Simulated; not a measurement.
# Bi2Te3 (Tellurobismuthite, R-3m): mode 15 A1g against volume, fitted and tested on a withheld row

System: Bi2Te3 (Tellurobismuthite, R-3m), 3 Te and 2 Bi in the cell. From the study “Phonons of Bi2Te3 (Tellurobismuthite, R-3m) against volume”.

Method: DFT PBEsol+D3(BJ), scalar-relativistic, plane waves, PAW; PAW set soft_1. Settings shared by all rows: cutoff 420 eV, 9×9×9 k-mesh, Gaussian occupations, smearing width 0.01 eV. At volume ratio 0.9 the gap on the mesh is under 0.05 eV, where mesh and smearing no longer suit, so this member is left out. These are harmonic frequencies at zero temperature: anharmonic shifts, linewidths and thermal expansion are left out. Spin-orbit coupling is left out, which can matter for the heavy elements here. The PAW files were made for PBE; the program adapts parts of them to the functional of the run, but their partial waves stay those of PBE, an approximation that was not tested in this session. Only the zone centre was solved, so an instability at another wavevector cannot show here.

Each mode is tracked from rest by its pattern, and modes that stay within 0.3 cm⁻¹ of each other stand once; members with a gap under 0.05 eV are left out; shape and atoms are relaxed in each cell where symmetry leaves them free; all runs use 9×9×9 k points and Gaussian smearing of 0.01 eV.

Computed values, one withheld:

```
volume (Å³/atom)  mode 15 A1g (cm⁻¹)
          29.306              159.54
          29.943              155.31
           30.58              151.44
          31.217              147.95
          31.535              146.33
          31.854              144.84
          32.491              142.14
          33.128                   ?
          33.765              138.23
```

**Question.** Choose a law, fit it, and give the withheld mode 15 A1g (volume = 33.128 Å³/atom).

**Law.** A mode obeys ln ω = const − γ ln V where its Grüneisen parameter γ is constant; over this range γ drifts, so a cubic in u = ln(V/31.535) is fitted. In symbols, ln ω = c0 + c1 u + c2 u² + c3 u³, with mode 15 A1g in cm⁻¹.

**Fit.** Least squares on 8 rows gives c0 = 4.98586, c1 = -1.0509, c2 = 2.479 and c3 = 10.1351.

```
volume (Å³/atom)    ln ω  computed      fit  computed − fit
          29.306  5.0723    159.54  159.529           0.011
          29.943  5.0454    155.31  155.329          -0.019
           30.58  5.0202    151.44  151.446          -0.006
          31.217  4.9969    147.95  147.932           0.018
          31.535  4.9859    146.33  146.329           0.001
          31.854  4.9756    144.84  144.828           0.012
          32.491  4.9568    142.14  142.160          -0.020
          33.765  4.9289    138.23  138.222           0.008
```

At u = 0 the slope gives γ = −c1 = 1.05, and γ changes by −2 c2 = -4.96 per unit of ln V.

**Prediction.** At volume = 33.128 Å³/atom, the fit gives ln ω = 4.9413, so the law predicts 139.953 cm⁻¹. The computed value is 139.92 cm⁻¹, 0.033 below the prediction (under 0.1 % of it). The row lies between fitted rows, so this is an interpolation.

Measured cost of this study's runs, whether or not they are used above (PBEsol+D3(BJ), Bi2Te3, 5 atoms, k-mesh 9×9×9, cutoff 420 eV), all on 8 threads of Arm Neoverse V1, shared host:

| run | runs | wall time |
| --- | --- | --- |
| cell relaxation | 10 | 12 to 43 s each |
| DFPT phonons | 9 | 6.1 to 6.5 min each |

[Logs are printed without paths, hosts, clocks, repeated set-up lines and the standing remarks that a program may print on its own settings, such as how far it seeks lower states.]

[Hosts, paths, dates, database ids (printed as entryN), source tags and the programs' standing remarks are cut or masked in the printed files.]
